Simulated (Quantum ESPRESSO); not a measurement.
# AlN: wurtzite against rock salt under pressure

Which form of AlN has the lower enthalpy, and does pressure change the order? Both are relaxed at the same set pressures.

Calculated with Quantum ESPRESSO 7.5, PBEsol, GBRV 1.5 ultrasoft potentials, cutoff 680 eV, Fermi–Dirac smearing 0.02 eV, k-mesh 10×10×6, no spin polarisation, no spin-orbit coupling.

The rock salt cell takes smearing 0.02 eV and a 12×12×12 mesh.

Near zero pressure the wurtzite cell (P6_3mc, 4 atoms) is a = 3.1145 Å, b = 3.1145 Å, c = 4.9881 Å, α = 90.00°, β = 90.00°, γ = 120.00°; the rock salt cell (Fm-3m, 2 atoms) is a = 2.8627 Å, b = 2.8627 Å, c = 2.8627 Å, α = 60.00°, β = 60.00°, γ = 60.00°.

```
P (GPa)  V, wurtzite (Å³)  V, rock salt (Å³)  ΔE (meV)  ΔH = ΔE + PΔV (meV)
     −4            21.389             16.852     219.7                332.9
      0            20.951             16.589     221.9                221.9
      5            20.460             16.286     218.9                 88.7
     10            20.018             16.010     211.2                −39.0
     15            19.618             15.753     199.9               −161.9
     30            18.605             15.088     151.5               −506.9
```

Values are for a formula unit, differences are rock salt less wurtzite, and 1 GPa Å³ = 6.2415 meV. **Question.** Give ΔH at 20 GPa, a row left out above, and the pressure at which the two forms cross, if they do.

Least squares with ΔH = h0 + h1 P + h2 P² gives h0 = 222.5 meV, h1 = −27.06 meV/GPa and h2 = 0.092 meV/GPa². Since dH/dP = V, the slope should equal ΔV: −4.362 Å³ × 6.2415 = −27.23 meV/GPa at 0 GPa. At 20 GPa the fit gives −282.0 meV. The run itself gives −280.6 meV, so the estimate misses by 1.4 meV, more than the largest misfit of the fitted rows (0.9 meV).

ΔH passes through zero at 8.5 GPa, above which the rock salt form is lower. The two differ in coordination, where semilocal energies can be off by tenths of an eV a formula unit, and the crossing with them by several GPa. This compares two forms alone, at zero temperature, without vibrations or barriers; other forms may lie lower.

Measured on compression: 21 GPa (Raman bands vanish, approximate; arxiv:cond-mat/0301045). Values seen on compression lie above the equilibrium pressure where a barrier has to be overcome.

Wall times in the study that this comes from, which may hold more runs than are used here (Quantum ESPRESSO's pw.x, PBEsol, AlN, cutoff 680.3 eV), on shared hosts:

| run | atoms | k-mesh | hardware | runs | wall time |
| --- | --- | --- | --- | --- | --- |
| cell relaxation | 4 | 10×10×6 | 4 MPI ranks of Arm Neoverse V2 | 1 | 12 s |
| cell relaxation, bands at fixed density and linear response | 4 | 10×10×6 | 4 MPI ranks of Arm Neoverse V2 | 7 | 48 to 64 s each |
| cell relaxation | 2 | 12×12×12 | 4 MPI ranks of Arm Neoverse V1 | 1 | 4.4 s |
| cell relaxation, bands at fixed density and linear response | 2 | 12×12×12 | 4 MPI ranks of Arm Neoverse V1 | 7 | 14 to 19 s each |

[Logs are printed without paths, hosts, clocks, repeated set-up lines and the standing remarks that a program may print on its own settings, such as how far it seeks lower states.]
